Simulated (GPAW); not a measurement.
Entries from a set of simulations; values are calculated unless marked as measured.

YPO4 (I4_1/amd): G0W0 with GPAW, start to end. Symmetry: I4_1/amd, No. 141, tetragonal system. Conventional cell: a = 6.895 Å, b = 6.895 Å, c = 6.028 Å, α = 90.00°, β = 90.00°, γ = 90.00°. Y has 8 O at 2.31 to 2.38 Å nearest. Nearest to P lie 4 O at 1.54 Å. Nearest to O lie 1 P at 1.54 Å and 2 Y at 2.31 to 2.38 Å. Farther neighbours and most contacts between anions are not listed. The calculation used DFT, LDA, plane waves, PAW (and 1 further level or step) in GPAW 26.7.0, with cutoff 600 eV, GPAW PAW setups 1.2.1 data release, 4×4×4 k-mesh, nbands 180 in one of its runs. The LDA gap is 5.78 eV, indirect, the G0W0 gap on the mesh is 8.44 eV and the G0W0 gap over the zone (rigid shift) is 8.40 eV. The GW settings are 4×4×4 mesh, 170 bands, screening to 65 eV, Godby-Needs plasmon pole and the known limits are not at the basis limit; no spin-orbit coupling. It took 4 runs, 16 min in all on 4 MPI ranks of Arm Neoverse V1, shared host (the runs of this entry). G0W0 moves the gap on the mesh from 5.83 eV to 8.44 eV (+2.62 eV), with Z of 0.81 and 0.86 at the edges. The mesh misses the band edges by 0.04 eV in all; a rigid shift gives 8.40 eV for the zone. The database entry behind the starting cell differs from later determinations by our own check (impure mineral, about 0.2 % long). The cell and positions come from the Crystallography Open Database and are kept as given unless a step says otherwise. Limits: no spin-orbit coupling. Only 2 of the mesh's irreducible points were corrected, so a valley elsewhere could overtake. Bands and cutoff are finite, so the gap is not at the basis limit. The miss can reach some tenths of an eV and take either sign; the mesh is an error of its own.

[Runs of the session that timed out or met a known fault of the program may be left out.]

[Hosts, paths, dates, database ids (printed as entryN), source tags and the programs' standing remarks are cut or masked in the printed files.]
